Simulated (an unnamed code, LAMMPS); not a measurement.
**How settings change the result for amorphous Hg33S25Se8 (66 atoms)**

One fixed geometry of amorphous Hg33S25Se8 (66 atoms) is solved on a ladder of settings. A setting counts as converged where the r.m.s. difference of forces stays under 1 % of the r.m.s. force.

Main program and level: unnamed code; Kohn-Sham DFT, PBE, PAW (set soft_2, large core), plane waves.

**1. The starting structure**

The cell holds 66 atoms: 33 Hg, 25 S and 8 Se. Its edges and angles: a = 12.034 Å, b = 12.034 Å, c = 12.034 Å, α = 90.0°, β = 90.0°, γ = 90.0°. 66 atoms (33 Hg, 25 S, 8 Se) placed at random at 7.67 g/cm³, melted at 2500 K for 10 ps at fixed volume with the Stillinger-Weber II-VI potential (Zhou et al., Phys. Rev. B 88, 085309 (2013)). Quenched from 2500 K to 500 K at 1000 K/ps and fixed volume, held 5 ps, then minimised at fixed cell.

Before any run, some limits are plain. The quench rate of 1000 K/ps is orders of magnitude faster than experiment, which tends to freeze in extra defects. The network of bonds at the start is that of the classical potential that made the cell, and needn't be the one that DFT or experiment would give. Sampling is at Γ alone, for a cell whose shortest periodic width is 12 Å. The levels lack spin–orbit coupling, which is large for the heavy elements here.

**2. Making the structure**

A classical potential makes the cell.

This step: classical MD, Stillinger-Weber II-VI potential (Zhou et al., Phys. Rev. B 88, 085309 (2013)) (LAMMPS 22 Jul 2025 - Update 4).

File in.lmp:

```
# melt-quench of Hg33S25Se8
units metal
atom_style atomic
boundary p p p
region box block 0 12.0340 0 12.0340 0 12.0340
create_box 3 box
mass 1 200.5920   # Hg
mass 2 32.0600   # S
mass 3 78.9710   # Se
create_atoms 1 random 33 699039 NULL overlap 2.14 maxtry 2000
create_atoms 2 random 25 699046 NULL overlap 2.14 maxtry 2000
create_atoms 3 random 8 699053 NULL overlap 2.14 maxtry 2000
pair_style sw
pair_coeff * * CdTeZnSeHgS0.sw Hg S Se
neigh_modify delay 0 every 1 check yes
thermo_style custom step time temp pe press density
thermo_modify norm yes
timestep 0.001
thermo 100
min_style cg
minimize 1e-4 1e-4 200 2000
reset_timestep 0
velocity all create 2500 699040 mom yes dist gaussian
fix lim all nve/limit 0.05
fix lan all langevin 2500 2500 0.1 699041 zero yes
thermo 500
run 1000 post no
unfix lim
unfix lan
thermo 1666
fix md all nvt temp 2500 2500 0.1
run 10000 post no
unfix md
thermo 200
fix md all nvt temp 2500 500 0.1
run 2000 post no
unfix md
thermo 2500
fix md all nvt temp 500 500 0.1
run 5000 post no
unfix md
thermo 100
min_style cg
minimize 0 1e-3 2000 20000
write_dump all custom glass.dump id type xs ys zs modify sort id
```

Launch:

```sh
$ lmp -in in.lmp -log none -nocite
```

Numbers of over 12 decimals in the logs are rounded to 6 here.

Output:

```text
LAMMPS (22 Jul 2025 - Update 4)
Created orthogonal box = (0 0 0) to (12.034 12.034 12.034)
Created 33 atoms
Created 25 atoms
Created 8 atoms
   Step          Time           Temp          PotEng         Press         Density
         0   0              0              0.54188634     415905.29      7.6730171
        54   0.054          0             -1.5691311     -3929.1341      7.6730171
54 steps with 66 atoms
Minimization stats:
  Stopping criterion = energy tolerance
  Energy initial, next-to-last, final =
     0.541886335498442  -1.56900066676213  -1.56913110925386
  Force two-norm initial, final = 83.857476 0.36037248
  Iterations, force evaluations = 54 82
   Step          Time           Temp          PotEng         Press         Density
         0   0              2500          -1.5691311      8944.6757      7.6730171
       500   0.5            2286.926      -1.2787307      30445.269      7.6730171
      1000   1              2747.615      -1.3215743      40809.986      7.6730171
1000 steps with 66 atoms
   Step          Time           Temp          PotEng         Press         Density
      1000   1              2747.615      -1.3215743      40809.986      7.6730171
      1666   1.666          2284.9981     -1.3152346      17091.454      7.6730171
      3332   3.332          2607.6376     -1.3416782      26284.776      7.6730171
      4998   4.998          2510.1659     -1.2990866      41483.202      7.6730171
      6664   6.664          2525.6277     -1.2946287      47431.965      7.6730171
      8330   8.33           2383.6625     -1.3144788      27091.829      7.6730171
      9996   9.996          2269.1103     -1.2586118      37805.247      7.6730171
[... 1 line left out ...]
10000 steps with 66 atoms
   Step          Time           Temp          PotEng         Press         Density
[... 11 lines left out ...]
2000 steps with 66 atoms
   Step          Time           Temp          PotEng         Press         Density
[... 3 lines left out ...]
     18000   18             455.73553     -1.6469147      3217.0497      7.6730171
5000 steps with 66 atoms
   Step          Time           Temp          PotEng         Press         Density
     18000   18             455.73553     -1.6469147      3217.0504      7.6730171
     18100   18.1           455.73553     -1.7175385     -9999.4045      7.6730171
     18117   18.117         455.73553     -1.7175392     -10028.247      7.6730171
117 steps with 66 atoms
Minimization stats:
  Stopping criterion = force tolerance
  Energy initial, next-to-last, final =
     -1.64691469455302  -1.71753918309686  -1.71753918419522
  Force two-norm initial, final = 8.2687902 0.00098145813
  Iterations, force evaluations = 117 232
```

**3. Plane-wave single point**

This run is the reference for what follows, at a cutoff of 420 eV.

File input.yaml:

```yaml
crystal:
  lattice:
    - [12.034, 0.0, 0.0]
    - [0.0, 12.034, 0.0]
    - [0.0, 0.0, 12.034]
  atoms:
    - { symbol: Hg, position: [0.70128, 0.34283, 0.73506] }
    - { symbol: Hg, position: [0.22436, 0.20238, 0.61607] }
    - { symbol: Hg, position: [0.08938, 0.61161, 0.50047] }
    - { symbol: Hg, position: [0.27212, 0.49503, 0.13876] }
    - { symbol: Hg, position: [0.71558, 0.78086, 0.9923] }
    - { symbol: Hg, position: [0.42424, 0.78849, 0.15742] }
    - { symbol: Hg, position: [0.90996, 0.55346, 0.22903] }
    - { symbol: Hg, position: [0.55016, 0.10819, 0.57568] }
    - { symbol: Hg, position: [0.28485, 0.00846, 0.34532] }
    - { symbol: Hg, position: [0.43959, 0.33492, 0.82186] }
    - { symbol: Hg, position: [0.31099, 0.71028, 0.40064] }
    - { symbol: Hg, position: [0.87884, 0.16777, 0.10575] }
    - { symbol: Hg, position: [0.0407, 0.3851, 0.03506] }
    - { symbol: Hg, position: [0.10682, 0.25463, 0.36278] }
    - { symbol: Hg, position: [0.29806, 0.6588, 0.676] }
    - { symbol: Hg, position: [0.52341, 0.64156, 0.84892] }
    - { symbol: Hg, position: [0.60455, 0.12983, 0.17248] }
    - { symbol: Hg, position: [0.5035, 0.83766, 0.66854] }
    - { symbol: Hg, position: [0.97521, 0.45684, 0.70647] }
    - { symbol: Hg, position: [0.6635, 0.03472, 0.8612] }
    - { symbol: Hg, position: [0.0032, 0.89737, 0.32894] }
    - { symbol: Hg, position: [0.61454, 0.55503, 0.52782] }
    - { symbol: Hg, position: [0.74659, 0.28241, 0.37531] }
    - { symbol: Hg, position: [0.6302, 0.86936, 0.3543] }
    - { symbol: Hg, position: [0.57881, 0.46854, 0.1303] }
    - { symbol: Hg, position: [0.82517, 0.73934, 0.69995] }
    - { symbol: Hg, position: [0.38307, 0.37227, 0.49093] }
    - { symbol: Hg, position: [0.00936, 0.65507, 0.94144] }
    - { symbol: Hg, position: [0.31124, 0.20774, 0.0544] }
    - { symbol: Hg, position: [0.97022, 0.15494, 0.83202] }
    - { symbol: Hg, position: [0.88532, 0.08864, 0.5581] }
    - { symbol: Hg, position: [0.12234, 0.8906, 0.65719] }
    - { symbol: Hg, position: [0.09617, 0.94937, 0.06586] }
    - { symbol: S, position: [0.22869, 0.64585, 0.88235] }
    - { symbol: S, position: [0.73328, 0.06115, 0.39651] }
    - { symbol: S, position: [0.4411, 0.49576, 0.66681] }
    - { symbol: S, position: [0.31486, 0.90211, 0.75585] }
    - { symbol: S, position: [0.73142, 0.73662, 0.49851] }
    - { symbol: S, position: [0.43618, 0.60607, 0.04917] }
    - { symbol: S, position: [0.77208, 0.22543, 0.91336] }
    - { symbol: S, position: [0.2597, 0.39599, 0.93138] }
    - { symbol: S, position: [0.28556, 0.86209, 0.00055] }
    - { symbol: S, position: [0.5514, 0.28854, 0.01566] }
    - { symbol: S, position: [0.92225, 0.84884, 0.97185] }
    - { symbol: S, position: [0.4576, 0.04677, 0.96266] }
    - { symbol: S, position: [0.10909, 0.30252, 0.76172] }
    - { symbol: S, position: [0.85467, 0.974, 0.18946] }
    - { symbol: S, position: [0.87518, 0.46549, 0.90866] }
    - { symbol: S, position: [0.69989, 0.56558, 0.74769] }
    - { symbol: S, position: [0.69768, 0.95466, 0.65211] }
    - { symbol: S, position: [0.39937, 0.13871, 0.72514] }
    - { symbol: S, position: [0.93858, 0.95698, 0.75375] }
    - { symbol: S, position: [0.09241, 0.16096, 0.0151] }
    - { symbol: S, position: [0.03693, 0.68345, 0.69687] }
    - { symbol: S, position: [0.09385, 0.61542, 0.13937] }
    - { symbol: S, position: [0.9394, 0.70057, 0.38185] }
    - { symbol: S, position: [0.18846, 0.81488, 0.25208] }
    - { symbol: S, position: [0.60677, 0.90791, 0.13051] }
    - { symbol: Se, position: [0.48141, 0.14914, 0.3598] }
    - { symbol: Se, position: [0.84801, 0.30971, 0.57625] }
    - { symbol: Se, position: [0.56547, 0.41131, 0.34955] }
    - { symbol: Se, position: [0.29778, 0.31063, 0.26418] }
    - { symbol: Se, position: [0.92854, 0.32956, 0.25531] }
    - { symbol: Se, position: [0.76187, 0.57475, 0.06651] }
    - { symbol: Se, position: [0.10128, 0.0475, 0.48426] }
    - { symbol: Se, position: [0.44034, 0.88158, 0.4592] }
kpoints:
  mp_grid: { grid: [1, 1, 1] }
hamiltonian:
  xc: pbe
  pseudopotentials: { kind: paw, core: large }
scf:
  occupations: { method: gaussian, width: 0.025 }
output:
  forces: true
  stress: true
  populations: true
  dos:
    method: { smearing: { sigma: 0.08 } }
    de: 0.1
    projected: { site_lists: { Hg: [Hg], S: [S], Se: [Se] } }
  eigenvalues: true
  write_density: true
  write_potential: true
  volumetric_format: npy
```

Launch:

```sh
$ dft run input.yaml --threads 4 --pin off --max-ram 8192MiB --backend cpu --events-out ev --progress --plain --runs-dir out
```

Output:

```text
Engine: dft, aarch64-unknown-linux-gnu
Pseudopotentials: kind: paw
Pseudopotential: Hg, paw, valence charge 12, recommended cutoff 420 eV (normal), Hg.paw#standard-large-core
Pseudopotential: S, paw, valence charge 6, recommended cutoff 420 eV (normal), S.paw
Pseudopotential: Se, paw, valence charge 6, recommended cutoff 420 eV (normal), Se.paw#standard-large-core
[... 5 lines on functional and potentials left out ...]
Crystal: 66 atoms, lattice volume = 1742.730 Å³
Basis set: ecut = 420 eV, 34049 PW (Γ), exchange–correlation on 162×162×162 points (8 copies of the dense FFT grid, shifted against one another)
Bands: 363, of which v1, the nominal top of the filled ones, is band 297 counted from 1 (296 counted from 0)
Symmetry: 1 space group operations
Space group: P1 (ITA 1), of the structure as read, at distance tolerance 1.2e-4 Å
k-points: 1
[... 7 lines on functional and potentials left out ...]
Initial density: superposition of atomic densities (chi_scale 0.1, normalization cell, long waves kept (reshape's long-wave potential 0.38 eV rms))
Initial wavefunctions: pseudopotential atomic-orbital guess
Functional: x = pbe(κ = 0.804, μ = 0.219515), c = pbe(β = 0.066725)
SCF iter   1: F=—  HF=-406456.701164 eV  |F-HF|=—  |Δ(HF+E_count)|=         —  Δρ=2.24e-2  dr2=2.43e1  ethr=3.10e-3  ⟨swp⟩=9.0  Hψ=1766  notcnv=0  defer=20
preconditioner: auto → LDOS  [metal: Δε(μ)=0.020 eV  Ē_g=8.638 eV  σ=0.025 eV  W_gap=0.43  n_scr=364 (ndim 8)  ℏωp=21.7 eV  f_vac=0.041  D(μ)=76.60/eV (n_scr^D=690)  β→1.0]
SCF iter   2: F=—  HF=-406454.074401 eV  |F-HF|=—  |Δ(HF+E_count)|=    2.63e0  Δρ=1.20e-2  dr2=4.88e0  ethr=3.10e-3  ⟨swp⟩=3.0  Hψ=722  notcnv=0  defer=60
SCF iter   3: F=—  HF=-406453.503718 eV  |F-HF|=—  |Δ(HF+E_count)|=   5.71e-1  Δρ=5.50e-3  dr2=1.89e0  ethr=8.22e-4  ⟨swp⟩=5.0  Hψ=613  notcnv=0  defer=60
SCF iter   4: F=—  HF=-406453.235531 eV  |F-HF|=—  |Δ(HF+E_count)|=   2.68e-1  Δρ=2.36e-3  dr2=3.50e-1  ethr=3.18e-4  ⟨swp⟩=3.0  Hψ=695  notcnv=0  defer=54
SCF iter   5: F=—  HF=-406453.219094 eV  |F-HF|=—  |Δ(HF+E_count)|=   1.64e-2  Δρ=1.37e-3  dr2=1.06e-1  ethr=5.89e-5  ⟨swp⟩=3.0  Hψ=618  notcnv=0  defer=54
SCF iter   6: F=—  HF=-406453.210747 eV  |F-HF|=—  |Δ(HF+E_count)|=   8.35e-3  Δρ=7.86e-4  dr2=3.00e-2  ethr=1.78e-5  ⟨swp⟩=3.0  Hψ=570  notcnv=0  defer=54
SCF iter   7: F=—  HF=-406453.208173 eV  |F-HF|=—  |Δ(HF+E_count)|=   2.57e-3  Δρ=4.86e-4  dr2=1.18e-2  ethr=5.06e-6  ⟨swp⟩=3.0  Hψ=571  notcnv=0  defer=54
SCF iter   8: F=—  HF=-406453.207187 eV  |F-HF|=—  |Δ(HF+E_count)|=   9.86e-4  Δρ=2.54e-4  dr2=2.85e-3  ethr=1.98e-6  ⟨swp⟩=2.0  Hψ=401  notcnv=0  defer=54
SCF iter   9: F=—  HF=-406453.206859 eV  |F-HF|=—  |Δ(HF+E_count)|=   3.29e-4  Δρ=1.52e-4  dr2=1.04e-3  ethr=4.79e-7  ⟨swp⟩=2.0  Hψ=530  notcnv=0  defer=54
SCF iter  10: F=—  HF=-406453.206815 eV  |F-HF|=—  |Δ(HF+E_count)|=   4.39e-5  Δρ=9.66e-5  dr2=4.12e-4  ethr=1.75e-7  ⟨swp⟩=2.0  Hψ=580  notcnv=0  defer=54
SCF iter  11: F=—  HF=-406453.206782 eV  |F-HF|=—  |Δ(HF+E_count)|=   3.29e-5  Δρ=6.22e-5  dr2=1.69e-4  ethr=6.94e-8  ⟨swp⟩=3.0  Hψ=611  notcnv=0  defer=54
SCF iter  12: F=—  HF=-406453.206754 eV  |F-HF|=—  |Δ(HF+E_count)|=   2.80e-5  Δρ=3.60e-5  dr2=6.23e-5  ethr=2.84e-8  ⟨swp⟩=2.0  Hψ=552  notcnv=0  defer=54
SCF iter  13: F=—  HF=-406453.209304 eV  |F-HF|=—  |Δ(HF+E_count)|=   2.55e-3  Δρ=1.98e-5  dr2=1.82e-5  ethr=1.05e-8  ⟨swp⟩=3.0  Hψ=641  notcnv=0  defer=54
SCF iter  14: F=—  HF=-406453.209302 eV  |F-HF|=—  |Δ(HF+E_count)|=   1.51e-6  Δρ=1.17e-5  dr2=6.80e-6  ethr=3.07e-9  ⟨swp⟩=3.0  Hψ=681  notcnv=0  defer=54
SCF iter  15: F=—  HF=-406453.209302 eV  |F-HF|=—  |Δ(HF+E_count)|=   5.86e-7  Δρ=6.69e-6  dr2=2.21e-6  ethr=1.15e-9  ⟨swp⟩=3.0  Hψ=568  notcnv=0  defer=54
SCF iter  16: F=—  HF=-406453.209302 eV  |F-HF|=—  |Δ(HF+E_count)|=   1.82e-7  Δρ=3.55e-6  dr2=5.68e-7  ethr=3.72e-10  ⟨swp⟩=3.0  Hψ=580  notcnv=0  defer=54
SCF iter  17: F=—  HF=-406453.209302 eV  |F-HF|=—  |Δ(HF+E_count)|=   5.37e-8  Δρ=1.60e-6  dr2=1.15e-7  ethr=9.57e-11  ⟨swp⟩=3.0  Hψ=690  notcnv=0  defer=54
SCF iter  18: F=-406453.209302 eV  HF=-406453.209302 eV  |F-HF|=4.31e-8  |Δ(HF+E_count)|=   9.31e-9  Δρ=1.04e-6  dr2=5.08e-8  ethr=1.68e-11  ⟨swp⟩=18.0  Hψ=3504  notcnv=0
SCF 1 converged in 18 iterations: F = -406453.209302 eV  dr2 = 5.08e-8
  greatest PAW one-centre occupation: 0.945 electrons in one spin orbital (limit 2), on the Hg atom at site 21 (counted from 0), in its partial waves of l = 2
SCF converged after 18 iterations
Free energy (F): -406453.209302 eV
Harris-Foulkes:  -406453.209302 eV  (|F-HF|=4.31e-8)
Internal energy: -406453.181751 eV  (E = F + TS)
E sigma→0 (E₀):  -406453.195526 eV
Entropy (-TS):   -0.027551 eV (-0.417 meV/atom)
Fermi energy:    6.716719 eV
--- Per-component energies (eV) ---
  E_band       = 445.341676
  E_kinetic    = 15017.677109
  E_local      = -32828.412744  (includes V_loc(G=0)·N_el)
  E_nonlocal   = 8719.710808
  E_hartree    = 11346.261681
  E_xc         = -13601.636248
  E_vxc        = -7516.282573  (∫ρ·V_xc dr)
  E_paw        = -357496.026339  (= ΣΔE_a)
  E_vpaw       = -5639.866107  (= ΣTr[D̂ρ^β])
  E_aug_tail   = -0.009814  (compensation charges beyond the density's cutoff)
  E_ewald      = -37610.746205
  E_smearing   = -0.027551  (= −TS)
  E_closure    = -0.000000  (closes the sum)
  Σ components = -406453.209302   (vs F -406453.209302, Δ=0.00e0)
--- Forces (eV/Å), atoms counted from 1 ---
  atom   1  Hg    -0.19454324    -0.07315774     0.45055022
  atom   2  Hg     0.20636585     0.35419485     0.00745098
  atom   3  Hg     0.64979408     0.43626748    -0.20192616
  atom   4  Hg    -0.27824654    -0.16693449    -0.09837105
  atom   5  Hg     0.11189734     0.25352101     0.39718947
  atom   6  Hg    -0.12313437     0.47468469    -0.53327829
  atom   7  Hg     0.02780389     0.45672005     0.16440021
  atom   8  Hg    -0.05270260    -0.31477191    -0.13142262
  atom   9  Hg     0.32857583    -0.15734288    -0.35993048
  atom  10  Hg     0.10704911    -0.19512744     0.06863002
  atom  11  Hg    -0.58266648    -0.49233406     0.67512931
  atom  12  Hg    -0.20830891    -0.50573542    -0.12735328
  atom  13  Hg    -0.02442553     0.21227630    -0.46732662
  atom  14  Hg     0.16525826    -0.05059402     0.00364027
[...]
atom  65  Se    -0.02685347     0.22226382    -0.13527488
  atom  66  Se    -0.00790013    -0.22921122     0.27750073
  max |Σ_I F_I| component: 1.37e-5 eV/Å
--- Stress (GPa, compression-positive) ---
        0.534186      -0.113601       0.160467
       -0.113601      -0.506760      -0.069838
        0.160467      -0.069838      -0.220810
  P = ⅓ Tr σ = -0.0645 GPa (-0.645 kbar)
--- Band table (eV) ---
  k-point 0: bands = ["-6.8830", "-6.7381", "-6.6615", "-6.5917", [... 347 levels ...], "11.4239", "11.4531", "11.4894", "11.5394", "11.5833", "11.6445", "11.7298", "11.7465", "11.8227", "11.8511", "11.9629", "12.0548"]
--- Löwdin populations: 66 sites ---
  site symbol       q [e]
     0     Hg     11.1099
     1     Hg     11.1560
     2     Hg     11.2826
[...]
65     Se      6.8527
  spilling = 0.010570 (of n_electrons = 594.000000)
```

Wall time 2.4 min (4 threads of Arm Neoverse N1, shared host); peak memory 2.1 GiB.

The program notes that potentials were chosen by core size.

Numbers from this run:

```
free energy                             : -406453.2093 eV
free energy per atom                    : -6158.3820 eV/atom
SCF cycles                              : 18
pressure                                : -0.06446 GPa
r.m.s. force component                  : 0.3775 eV/Å
longest force                           : 1.636 eV/Å
Fermi energy                            : 6.717 eV
levels partly filled by over 2 per cent : 2
spilling of the projection              : 0.01057
```

The r.m.s. force component of 0.38 eV/Å and the pressure of -0.064 GPa set the scale for the differences below.

**4. Cutoff 600 eV**

A higher cutoff tests whether the basis of the reference is converged. It goes from 420 to 600 eV.

input.yaml, as its differences from that of step 3:

```diff
@@ -23,4 +23,3 @@
   eigenvalues: true
-  write_density: true
-  write_potential: true
-  volumetric_format: npy
+basis:
+  ecutwfc: "600 eV"
```

Output:

```text
[...]
Crystal: 66 atoms, lattice volume = 1742.730 Å³
Basis set: ecut = 600 eV, 57873 PW (Γ), exchange–correlation on 200×200×200 points (8 copies of the dense FFT grid, shifted against one another)
Bands: 363, of which v1, the nominal top of the filled ones, is band 297 counted from 1 (296 counted from 0)
Symmetry: 1 space group operations
[...]
k-points: 1
[...]
SCF iter   1: F=—  HF=-406456.777143 eV  |F-HF|=—  |Δ(HF+E_count)|=         —  Δρ=2.24e-2  dr2=2.43e1  ethr=3.10e-3  ⟨swp⟩=9.0  Hψ=1852  notcnv=0  defer=7
[...]
SCF iter  17: F=—  HF=-406453.275165 eV  |F-HF|=—  |Δ(HF+E_count)|=   4.66e-8  Δρ=2.13e-6  dr2=2.01e-7  ethr=1.09e-10  ⟨swp⟩=3.0  Hψ=686  notcnv=0  defer=54
SCF iter  18: F=-406453.275165 eV  HF=-406453.275165 eV  |F-HF|=3.55e-8  |Δ(HF+E_count)|=   2.10e-8  Δρ=9.61e-7  dr2=4.18e-8  ethr=1.68e-11  ⟨swp⟩=13.0  Hψ=2088  notcnv=0
SCF 1 converged in 18 iterations: F = -406453.275165 eV  dr2 = 4.18e-8
[...]
SCF converged after 18 iterations
Free energy (F): -406453.275165 eV
[...]
Internal energy: -406453.247614 eV  (E = F + TS)
E sigma→0 (E₀):  -406453.261389 eV
Entropy (-TS):   -0.027550 eV (-0.417 meV/atom)
Fermi energy:    6.716636 eV
[...]
Σ components = -406453.275165   (vs F -406453.275165, Δ=0.00e0)
--- Forces (eV/Å), atoms counted from 1 ---
  atom   1  Hg    -0.19402847    -0.07315493     0.45020347
  atom   2  Hg     0.20647294     0.35424871     0.00802061
  atom   3  Hg     0.64932389     0.43669848    -0.20176428
  atom   4  Hg    -0.27824940    -0.16698663    -0.09851755
[...]
atom  66  Se    -0.00759938    -0.22984080     0.27730891
  max |Σ_I F_I| component: 1.75e-5 eV/Å
--- Stress (GPa, compression-positive) ---
        0.530188      -0.113289       0.160527
       -0.113289      -0.510336      -0.069720
        0.160527      -0.069720      -0.224307
  P = ⅓ Tr σ = -0.0682 GPa (-0.682 kbar)
--- Band table (eV) ---
[...]
--- Löwdin populations: 66 sites ---
  site symbol       q [e]
     0     Hg     11.1099
     1     Hg     11.1560
     2     Hg     11.2825
[...]
65     Se      6.8527
  spilling = 0.010571 (of n_electrons = 594.000000)
```

The job ended after 2.8 min (4 threads; peak memory 3.2 GiB).

Forces differ from the reference by 0.28 meV/Å r.m.s., 0.075 % of their size, well within a tolerance of 1 %; the energy by -1.00 meV/atom.

(Part 1 of 2 ends here.)

[Logs are printed without paths, hosts, clocks, repeated set-up lines and the standing remarks that a program may print on its own settings, such as how far it seeks lower states.]

[Hosts, paths, dates, database ids (printed as entryN), source tags and the programs' standing remarks are cut or masked in the printed files.]
